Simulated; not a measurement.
# The energy per atom of Na4Ti5O12 (P-3)

Aim: the relaxed structure and energy per atom of Na4Ti5O12 (P-3), a reference for formation energies.

Main program and level: unnamed code; plane-wave PAW DFT, r2SCAN; relaxation of a reference phase for chemical potentials; PAW set soft_1.

## 1. The starting structure

It takes space group P-3 (No. 147, trigonal). The conventional cell has a = 5.315 Å, b = 5.315 Å, c = 9.544 Å, α = 90.00°, β = 90.00°, γ = 120.00°. Na has 6 O at 2.29 to 2.64 Å nearest. Na has 6 O at 2.32 to 2.39 Å nearest. Nearest to Ti lie 6 O at 1.89 to 2.09 Å. Ti has 6 O at 1.95 Å nearest. Ti has 6 O at 1.83 to 2.16 Å nearest. O has 3 Ti at 1.89 to 2.16 Å and 1 Na at 2.32 Å nearest. Farther neighbours and most contacts between anions are not listed.

## 2. Reference phase

Lattice and positions are set free, within the symmetry that the program keeps.

Input file r2scan/input.yaml:

```yaml
crystal:
  lattice:
    - [5.3154039, 0.0, 0.0]
    - [-2.657702, 4.6032748, 0.0]
    - [0.0, 0.0, 9.5435642]
  atoms:
    - { symbol: Na, position: [0.66666667, 0.33333333, 0.400489] }
    - { symbol: Na, position: [0.33333333, 0.66666667, 0.599511] }
    - { symbol: Na, position: [0.0, 0.0, 0.80992829] }
    - { symbol: Na, position: [0.0, 0.0, 0.19007171] }
    - { symbol: Ti, position: [0.33333333, 0.66666667, 0.97198782] }
    - { symbol: Ti, position: [0.0, 0.0, 0.5] }
    - { symbol: Ti, position: [0.33333333, 0.66666667, 0.28229657] }
    - { symbol: Ti, position: [0.66666667, 0.33333333, 0.02801218] }
    - { symbol: Ti, position: [0.66666667, 0.33333333, 0.71770343] }
    - { symbol: O, position: [0.42746044, 0.01662624, 0.87778363] }
    - { symbol: O, position: [0.5891658, 0.57253956, 0.87778363] }
    - { symbol: O, position: [0.98337376, 0.4108342, 0.87778363] }
    - { symbol: O, position: [0.7632212, 0.09529155, 0.62126741] }
    - { symbol: O, position: [0.90470845, 0.66792965, 0.62126741] }
    - { symbol: O, position: [0.01662624, 0.5891658, 0.12221637] }
    - { symbol: O, position: [0.66792965, 0.7632212, 0.37873259] }
    - { symbol: O, position: [0.09529155, 0.33207035, 0.37873259] }
    - { symbol: O, position: [0.57253956, 0.98337376, 0.12221637] }
    - { symbol: O, position: [0.33207035, 0.2367788, 0.62126741] }
    - { symbol: O, position: [0.4108342, 0.42746044, 0.12221637] }
    - { symbol: O, position: [0.2367788, 0.90470845, 0.37873259] }
basis:
  ecutwfc: 500
  xc_grid: 2
hamiltonian:
  xc: r2scan
  pseudopotentials: { kind: paw, paw: { folder: soft_1 } }
kpoints:
  mp_grid: { grid: [6, 6, 3] }
scf:
  occupations: { method: fermi_dirac, width: 0.01 }
  max_iter: 150
output:
  forces: true
  stress: true
relax:
  f_tol: 0.01
  max_steps: 60
  cell: {}
checkpoint:
  write: "../r2scan.run"
  compress: false
  write_wavefunctions: false
  write_every: 100000
```

On the command line:

```console
$ dft run input.yaml --threads 4 --pin off --max-ram 6594MiB --backend cpu --events-out ev --progress --plain --runs-dir out
```

Numbers of over 12 decimals in the logs are rounded to 6 here.

The program printed:

```text
[... repeated set-up lines and file paths are left out, and long positions are rounded to six places ...]
Engine: dft, aarch64-unknown-linux-gnu
Pseudopotentials: kind: paw
Pseudopotential: Na, paw, valence charge 9, recommended cutoff 500 eV (meta_gga), soft_1/Na.paw
Pseudopotential: Ti, paw, valence charge 12, recommended cutoff 500 eV (meta_gga), soft_1/Ti.paw
Pseudopotential: O, paw, valence charge 6, recommended cutoff 500 eV (meta_gga), soft_1/O.paw
Functional definition: r2SCAN
  parameter k0 = 0.174
  parameter k1 = 0.065
  parameter a1 = 4.9479
  exchange = r2scan_x(k0 = k0, k1 = k1, a1 = a1)
  correlation = r2scan_c
Crystal: 21 atoms, lattice volume = 233.514 Å³
Basis set: ecut = 500 eV, 5891 PW (Γ), exchange–correlation on 80×80×144 points (8 copies of the dense FFT grid, shifted against one another)
Bands: 105, of which v1, the nominal top of the filled ones, is band 84 counted from 1 (83 counted from 0)
Symmetry: 6 space group operations
Space group: P-3 (ITA 147), of the structure as read, at distance tolerance 6.2e-5 Å
k-points: 22 of 108
Non-local potential: Na, projectors of the file, l = 0: 3, l = 1: 2, l = 2: 1
Non-local potential: Ti, projectors of the file, l = 0: 3, l = 1: 2, l = 2: 3, l = 3: 1
Non-local potential: O, projectors of the file, l = 0: 2, l = 1: 2, l = 2: 1
PAW form: soft (Blöchl's): semilocal exchange-correlation on the pseudo side does not see the compensation charge
PAW frozen core: Na, regenerated for the run's functional (the file was generated under x = pbe(κ = 0.804, μ = 0.219515), c = pbe(β = 0.066725))
PAW frozen core: Ti, regenerated for the run's functional (the file was generated under x = pbe(κ = 0.804, μ = 0.219515), c = pbe(β = 0.066725))
PAW frozen core: O, regenerated for the run's functional (the file was generated under x = pbe(κ = 0.804, μ = 0.219515), c = pbe(β = 0.066725))
PAW one-centre angular grid: Na, 302 points (default); XC on 317 of its mesh's 2451 points in the sphere
PAW one-centre angular grid: Ti, 590 points (default); XC on 160 Gauss nodes
PAW one-centre angular grid: O, 302 points (default); XC on 160 Gauss nodes
Initial density: superposition of atomic densities (chi_scale 0.1, normalization cell, long waves kept (reshape's long-wave potential 0.18 eV rms))
Initial wavefunctions: pseudopotential atomic-orbital guess
Functional: x = r2scan, c = r2scan; τ floored in thin density (d = 2e-4 eV/Å³)
SCF iter   1: F=—  HF=-25331.410999 eV  |F-HF|=—  |Δ(HF+E_count)|=         —  Δρ=7.83e-2  dr2=1.20e1  dr2_τ=1.41e0  ethr=3.10e-3  ⟨swp⟩=5.0  Hψ=7073  notcnv=0  defer=111
preconditioner: auto → Resta (q_TF=auto, 2.583 Å⁻¹)  ε∞=4.1  [insulator: Δε(μ)=3.140 eV  Ē_g=15.169 eV  σ=0.010 eV  W_gap=1.00  n_scr=66 (ndim 8)  ℏωp=26.6 eV  f_vac=0.000  D(μ)=0.00/eV (n_scr^D=0)  ε∞_Penn≈4.1]
SCF iter   2: F=—  HF=-25330.666868 eV  |F-HF|=—  |Δ(HF+E_count)|=   7.44e-1  Δρ=3.93e-2  dr2=2.45e0  dr2_τ=3.58e-1  ethr=3.10e-3  ⟨swp⟩=2.0  Hψ=4517  notcnv=0  defer=345
SCF iter   3: F=—  HF=-25330.855171 eV  |F-HF|=—  |Δ(HF+E_count)|=   1.88e-1  Δρ=2.01e-2  dr2=1.15e0  dr2_τ=6.93e-2  ethr=1.46e-3  ⟨swp⟩=3.1  Hψ=3477  notcnv=0  defer=169
automatic band count: iteration 3 solves 97 bands in place of 105: the levels show a gap, and the empty bands left out lie too high to hold charge; the band table lists the bands solved (type scf.n_extra_bands for more)
SCF iter   4: F=—  HF=-25330.842356 eV  |F-HF|=—  |Δ(HF+E_count)|=   1.28e-2  Δρ=6.86e-3  dr2=9.45e-2  dr2_τ=8.52e-3  ethr=6.85e-4  ⟨swp⟩=3.5  Hψ=3568  notcnv=0  defer=163
SCF iter   5: F=—  HF=-25330.855984 eV  |F-HF|=—  |Δ(HF+E_count)|=   1.36e-2  Δρ=2.60e-3  dr2=1.85e-2  dr2_τ=1.51e-3  ethr=5.63e-5  ⟨swp⟩=3.4  Hψ=3572  notcnv=0  defer=157
SCF iter   6: F=—  HF=-25330.855597 eV  |F-HF|=—  |Δ(HF+E_count)|=   3.87e-4  Δρ=1.14e-3  dr2=3.25e-3  dr2_τ=2.56e-4  ethr=1.10e-5  ⟨swp⟩=3.7  Hψ=4048  notcnv=0  defer=157
SCF iter   7: F=—  HF=-25330.856504 eV  |F-HF|=—  |Δ(HF+E_count)|=   9.07e-4  Δρ=4.85e-4  dr2=8.08e-4  dr2_τ=4.97e-5  ethr=1.94e-6  ⟨swp⟩=2.6  Hψ=2994  notcnv=0  defer=157
SCF iter   8: F=—  HF=-25330.856467 eV  |F-HF|=—  |Δ(HF+E_count)|=   3.66e-5  Δρ=1.47e-4  dr2=5.47e-5  dr2_τ=4.00e-6  ethr=4.81e-7  ⟨swp⟩=2.5  Hψ=2912  notcnv=0  defer=157
SCF iter   9: F=—  HF=-25330.856729 eV  |F-HF|=—  |Δ(HF+E_count)|=   2.62e-4  Δρ=4.26e-5  dr2=5.56e-6  dr2_τ=2.43e-7  ethr=3.26e-8  ⟨swp⟩=2.0  Hψ=3217  notcnv=0  defer=157
SCF iter  10: F=—  HF=-25330.856731 eV  |F-HF|=—  |Δ(HF+E_count)|=   1.61e-6  Δρ=1.32e-5  dr2=4.13e-7  dr2_τ=3.85e-8  ethr=3.31e-9  ⟨swp⟩=2.0  Hψ=3101  notcnv=0  defer=157
SCF iter  11: F=-25330.856731 eV  HF=-25330.856731 eV  |F-HF|=1.59e-8  |Δ(HF+E_count)|=   7.38e-8  Δρ=5.19e-6  dr2=5.90e-8  dr2_τ=5.87e-9  ethr=5.95e-11  ⟨swp⟩=4.0  Hψ=7657  notcnv=0
SCF 1 converged in 11 iterations: F = -25330.856731 eV  dr2 = 5.90e-8
  greatest PAW one-centre occupation: 1.002 electrons in one spin orbital (limit 2), on the Na atom at site 3 (counted from 0), in its partial waves of l = 0
relax step   1: F+E_penalty+E_count = -25330.85673078 eV  Δ(F+E_penalty+E_count) = +0.000e0 eV  max|allowed force component| = 2.291e-1 eV/Å  Δτ_max = 0.0000 Å  P = -0.621 GPa  Ω = 233.514 Å³  (11 SCF iters, dr2 threshold 1.00e-7 eV, accepted)
[... the SCF cycles and remarks between the steps are left out from here to the last step ...]
relax step   2: F+E_penalty+E_count = -25330.86123463 eV  Δ(F+E_penalty+E_count) = -4.504e-3 eV  max|allowed force component| = 1.061e-1 eV/Å  Δτ_max = 0.0049 Å  P = -0.164 GPa  Ω = 233.166 Å³  energy of the carried Pulay correction = +2.492e-4 eV  (6 SCF iters, dr2 threshold 2.10e-6 eV, accepted)
relax step   3: F+E_penalty+E_count = -25330.86323170 eV  Δ(F+E_penalty+E_count) = -1.997e-3 eV  max|allowed force component| = 2.660e-2 eV/Å  Δτ_max = 0.0060 Å  P = +0.096 GPa  Ω = 233.112 Å³  energy of the carried Pulay correction = +2.880e-4 eV  (7 SCF iters, dr2 threshold 7.04e-7 eV, accepted)
relax step   4: F+E_penalty+E_count = -25330.86339472 eV  Δ(F+E_penalty+E_count) = -1.630e-4 eV  max|allowed force component| = 1.036e-2 eV/Å  Δτ_max = 0.0076 Å  P = +0.008 GPa  Ω = 233.316 Å³  energy of the carried Pulay correction = +1.418e-4 eV  (8 SCF iters, dr2 threshold 4.42e-8 eV, accepted)
relax step   5: F+E_penalty+E_count = -25330.86343382 eV  Δ(F+E_penalty+E_count) = -3.910e-5 eV  max|allowed force component| = 5.771e-3 eV/Å  Δτ_max = 0.0027 Å  P = +0.013 GPa  Ω = 233.313 Å³  energy of the carried Pulay correction = +1.438e-4 eV  (7 SCF iters, dr2 threshold 1.65e-8 eV, accepted)
Initial wavefunctions: pseudopotential atomic-orbital guess (no wavefunctions were taken with the density)
iter 1 solved again at ethr=2.17e-8 eV; its pass at ethr=3.10e-3 eV (dr2=3.64e-5 eV) is discarded
SCF iter   1: F=—  HF=-25330.862981 eV  |F-HF|=—  |Δ(HF+E_count)|=         —  Δρ=4.73e-6  dr2=1.13e-8  dr2_τ=1.90e-8  ethr=2.17e-8  ⟨swp⟩=4.0  Hψ=14754  notcnv=0
SCF iter   2: F=—  HF=-25330.863222 eV  |F-HF|=—  |Δ(HF+E_count)|=   2.41e-4  Δρ=2.84e-6  dr2=7.08e-9  dr2_τ=2.01e-9  ethr=6.72e-12  ⟨swp⟩=3.0  Hψ=4425  notcnv=0
SCF iter   3: F=—  HF=-25330.863222 eV  |F-HF|=—  |Δ(HF+E_count)|=   2.16e-9  Δρ=1.43e-6  dr2=2.48e-9  dr2_τ=6.17e-10  ethr=4.21e-12  ⟨swp⟩=2.0  Hψ=3258  notcnv=0
SCF iter   4: F=—  HF=-25330.863222 eV  |F-HF|=—  |Δ(HF+E_count)|=  6.15e-10  Δρ=3.45e-7  dr2=3.74e-10  dr2_τ=2.64e-11  ethr=1.48e-12  ⟨swp⟩=2.6  Hψ=3614  notcnv=0
SCF iter   5: F=-25330.863222 eV  HF=-25330.863222 eV  |F-HF|=0.00e0  |Δ(HF+E_count)|=  3.64e-12  Δρ=1.04e-7  dr2=4.03e-11  dr2_τ=2.12e-12  ethr=1.00e-12  ⟨swp⟩=4.0  Hψ=6615  notcnv=0
SCF 6 converged in 5 iterations: F = -25330.863222 eV  dr2 = 4.03e-11
relax step   6: F+E_penalty+E_count = -25330.86322156 eV  Δ(F+E_penalty+E_count) = +2.123e-4 eV  max|allowed force component| = 5.817e-3 eV/Å  Δτ_max = 0.0000 Å  P = +0.014 GPa  Ω = 233.313 Å³  stress off target by 3.49e-2 GPa  SCF on the basis re-selected at this cell (its energy is not comparable with the rows above)  (5 SCF iters)
basis re-selected at this cell: Δ(F+E_penalty+E_count) = +2.123e-4 eV, ΔP = +0.001 GPa vs the last step (what re-selecting the basis moved, of the pressure what is left beyond the Pulay correction that the steps carried, after the strain that the cell walked [...]
SCF converged after 5 iterations
Free energy (F): -25330.863222 eV
Harris-Foulkes:  -25330.863222 eV  (|F-HF|=0.00e0)
Internal energy: -25330.863222 eV  (E = F + TS)
E sigma→0 (E₀):  -25330.863222 eV
Fermi energy:    8.211358 eV
--- Per-component energies (eV) ---
  E_band       = -1972.254451
  E_kinetic    = 3895.581811
  E_local      = -14124.731102  (includes V_loc(G=0)·N_el)
  E_nonlocal   = 2020.655945
  E_hartree    = 5104.359927
  E_xc         = -1566.479206
  E_vxc        = -2261.531447  (∫ρ·V_xc dr)
  E_paw        = -8408.264682  (= ΣΔE_a)
  E_vpaw       = -1861.548279  (= ΣTr[D̂ρ^β])
  E_aug_tail   = 0.002805  (compensation charges beyond the density's cutoff)
  E_vtau       = 150.595933  (kinetic-family band-sum trace: ∫τ·v_τ [+ j·A + Jᵃ·Aᵃ] dr)
  E_ewald      = -12250.233074
  E_core_change = -1.755644  (= ΣΔE_core)
  E_smearing   = -0.000000  (= −TS)
  E_closure    = 0.000000  (closes the sum)
  Σ components = -25330.863222   (vs F -25330.863222, Δ=0.00e0)
--- Forces (eV/Å), atoms counted from 1 ---
  atom   1  Na    -0.00000000     0.00000000     0.00180689
  atom   2  Na     0.00000000    -0.00000000    -0.00180689
  atom   3  Na     0.00000000     0.00000000     0.00095120
  atom   4  Na    -0.00000000    -0.00000000    -0.00095120
  atom   5  Ti    -0.00000000    -0.00000000    -0.00226395
  atom   6  Ti     0.00000000     0.00000000     0.00000000
  atom   7  Ti     0.00000000     0.00000000    -0.00581740
  atom   8  Ti     0.00000000     0.00000000     0.00226395
  atom   9  Ti    -0.00000000    -0.00000000     0.00581740
  atom  10  O     -0.00096006    -0.00555757     0.00211980
  atom  11  O     -0.00433297     0.00361023     0.00211980
  atom  12  O      0.00529303     0.00194735     0.00211980
  atom  13  O     -0.00194162    -0.00178787     0.00036961
  atom  14  O      0.00251915    -0.00078755     0.00036961
  atom  15  O     -0.00529303    -0.00194735    -0.00211980
  atom  16  O      0.00057753    -0.00257542    -0.00036961
  atom  17  O     -0.00251915     0.00078755    -0.00036961
  atom  18  O      0.00096006     0.00555757    -0.00211980
  atom  19  O     -0.00057753     0.00257542     0.00036961
  atom  20  O      0.00433297    -0.00361023    -0.00211980
  atom  21  O      0.00194162     0.00178787    -0.00036961
  max |Σ_I F_I| component: 3.47e-18 eV/Å
--- Stress (GPa, compression-positive) ---
        0.034944      -0.000001       0.000000
        0.000001       0.034944      -0.000000
        0.000000      -0.000000      -0.026725
  P = ⅓ Tr σ = 0.0144 GPa (0.144 kbar)
--- Relaxed structure (5 steps of the walk, 5 accepted, 1 SCFs on fresh bases) ---
  F+E_penalty+E_count = -25330.86322156 eV   max|allowed force component| = 5.817e-3 eV/Å   (the final SCF, on the basis selected at the relaxed cell)
  cell:  # Å, volume = 233.3133 Å³
    - [5.314289, 2.88614599682791e-8, 0]
    - [-2.657145, 4.602309, 0]
    - [0, 0, 9.539345]
  atoms:
    - { symbol: Na, position: [0.666667, 0.333333, 0.398597] }
    - { symbol: Na, position: [0.333333, 0.666667, 0.601403] }
    - { symbol: Na, position: [0, 0, 0.810892] }
    - { symbol: Na, position: [0, 0, 0.189108] }
    - { symbol: Ti, position: [0.333333, 0.666667, 0.971636] }
    - { symbol: Ti, position: [0, 0, 0.500000] }
    - { symbol: Ti, position: [0.333333, 0.666667, 0.283025] }
    - { symbol: Ti, position: [0.666667, 0.333333, 0.028364] }
    - { symbol: Ti, position: [0.666667, 0.333333, 0.716975] }
    - { symbol: O, position: [0.429005, 0.015890, 0.877696] }
    - { symbol: O, position: [0.586885, 0.570995, 0.877696] }
    - { symbol: O, position: [0.984110, 0.413115, 0.877696] }
    - { symbol: O, position: [0.765459, 0.097626, 0.621246] }
    - { symbol: O, position: [0.902374, 0.667832, 0.621246] }
    - { symbol: O, position: [0.015890, 0.586885, 0.122304] }
    - { symbol: O, position: [0.667832, 0.765459, 0.378754] }
    - { symbol: O, position: [0.097626, 0.332168, 0.378754] }
    - { symbol: O, position: [0.570995, 0.984110, 0.122304] }
    - { symbol: O, position: [0.332168, 0.234541, 0.621246] }
    - { symbol: O, position: [0.413115, 0.429005, 0.122304] }
    - { symbol: O, position: [0.234541, 0.902374, 0.378754] }
```

It took 82 s on 4 threads of Arm Neoverse V1, shared host; peak memory 1.4 GiB; 5.4 min of CPU time.

Step by step:

```csv
step,energy less that of the first step (eV),largest force component (eV/Å),pressure (GPa),volume (Å³)
1,0.0000,0.2291,-0.62,233.51
2,-0.0045,0.1061,-0.16,233.17
3,-0.0065,0.0266,0.10,233.11
4,-0.0067,0.0104,0.01,233.32
5,-0.0067,0.0058,0.01,233.31
6*,-0.0065,0.0058,0.01,233.31
```

Relaxation steps marked * repeat the geometry before them on a plane-wave basis chosen anew for their cell, so energy and pressure can jump there.

The run keeps the 6 symmetry operations that it works with, so distortions that break them were not tested.

```csv
"conventional cell, symmetrised",before,after,change
a (Å),5.315,5.314,-0.0 %
b (Å),5.315,5.314,-0.0 %
c (Å),9.544,9.539,-0.0 %
volume (Å³/atom),11.12,11.11,-0.1 %
```

The atoms that moved most (Å, as changes of fractional coordinates times the final cell):

```csv
atom,dx,dy,dz,length
Na1,0.000,0.000,-0.018,0.018
Na2,0.000,0.000,0.018,0.018
O13,0.006,0.011,0.000,0.012
O21,-0.006,-0.011,0.000,0.012
O19,0.006,-0.010,0.000,0.012
O17,0.012,0.000,0.000,0.012
O16,-0.006,0.010,0.000,0.012
O14,-0.012,0.000,0.000,0.012
```

The relaxed structure:

```xyz
21
Lattice="5.3143 0.0000 0.0000 -2.6571 4.6023 0.0000 0.0000 0.0000 9.5393" Properties=species:S:1:pos:R:3 pbc="T T T"
Na    2.6571    1.5341    3.8023
Na    0.0000    3.0682    5.7370
Na    0.0000    0.0000    7.7354
Na    0.0000    0.0000    1.8040
Ti    0.0000    3.0682    9.2688
Ti    0.0000    0.0000    4.7697
Ti    0.0000    3.0682    2.6999
Ti    2.6571    1.5341    0.2706
Ti    2.6571    1.5341    6.8395
O     2.2376    0.0731    8.3726
O     1.6017    2.6279    8.3726
O     4.1321    1.9013    8.3726
O     3.8085    0.4493    5.9263
O     3.0209    3.0736    5.9263
O    -1.4750    2.7010    1.1667
O     1.5151    3.5229    3.6131
O    -0.3638    1.5287    3.6131
O     0.4195    4.5292    1.1667
O     1.1420    1.0794    5.9263
O     1.0555    1.9744    1.1667
O    -1.1513    4.1530    3.6131
```

This step gave:

| Item | Value |
| --- | --- |
| energy per atom on the program's zero | -1206.2316 eV |

The relaxation ends with a largest force component of 0.0058 eV/Å and a pressure of 0.01 GPa.

## 3. Results

```
formation energy from Na (bcc), Ti (hcp) and O (O2 molecule) : -2.984 eV/atom
volume per atom, start and end                               : 11.12 and 11.11 Å³
cell vectors at the end, lengths                             : 5.314, 5.314, 9.539 Å
```

The cell shrank by 0.1 % in volume. From the first step to the last the energy fell by 0.006 eV, across changes of basis, and the largest move was 0.018 Å (Na1 and 1 other atom alike). The energy per atom is on the program's own zero and has a meaning only in differences between runs alike.

[Logs are printed without paths, hosts, clocks, repeated set-up lines and the standing remarks that a program may print on its own settings, such as how far it seeks lower states.]

[Elemental Th, Pa, Ac and Ra were run at their measured lattice, without relaxation.]

[Hosts, paths, dates, database ids (printed as entryN), source tags and the programs' standing remarks are cut or masked in the printed files.]
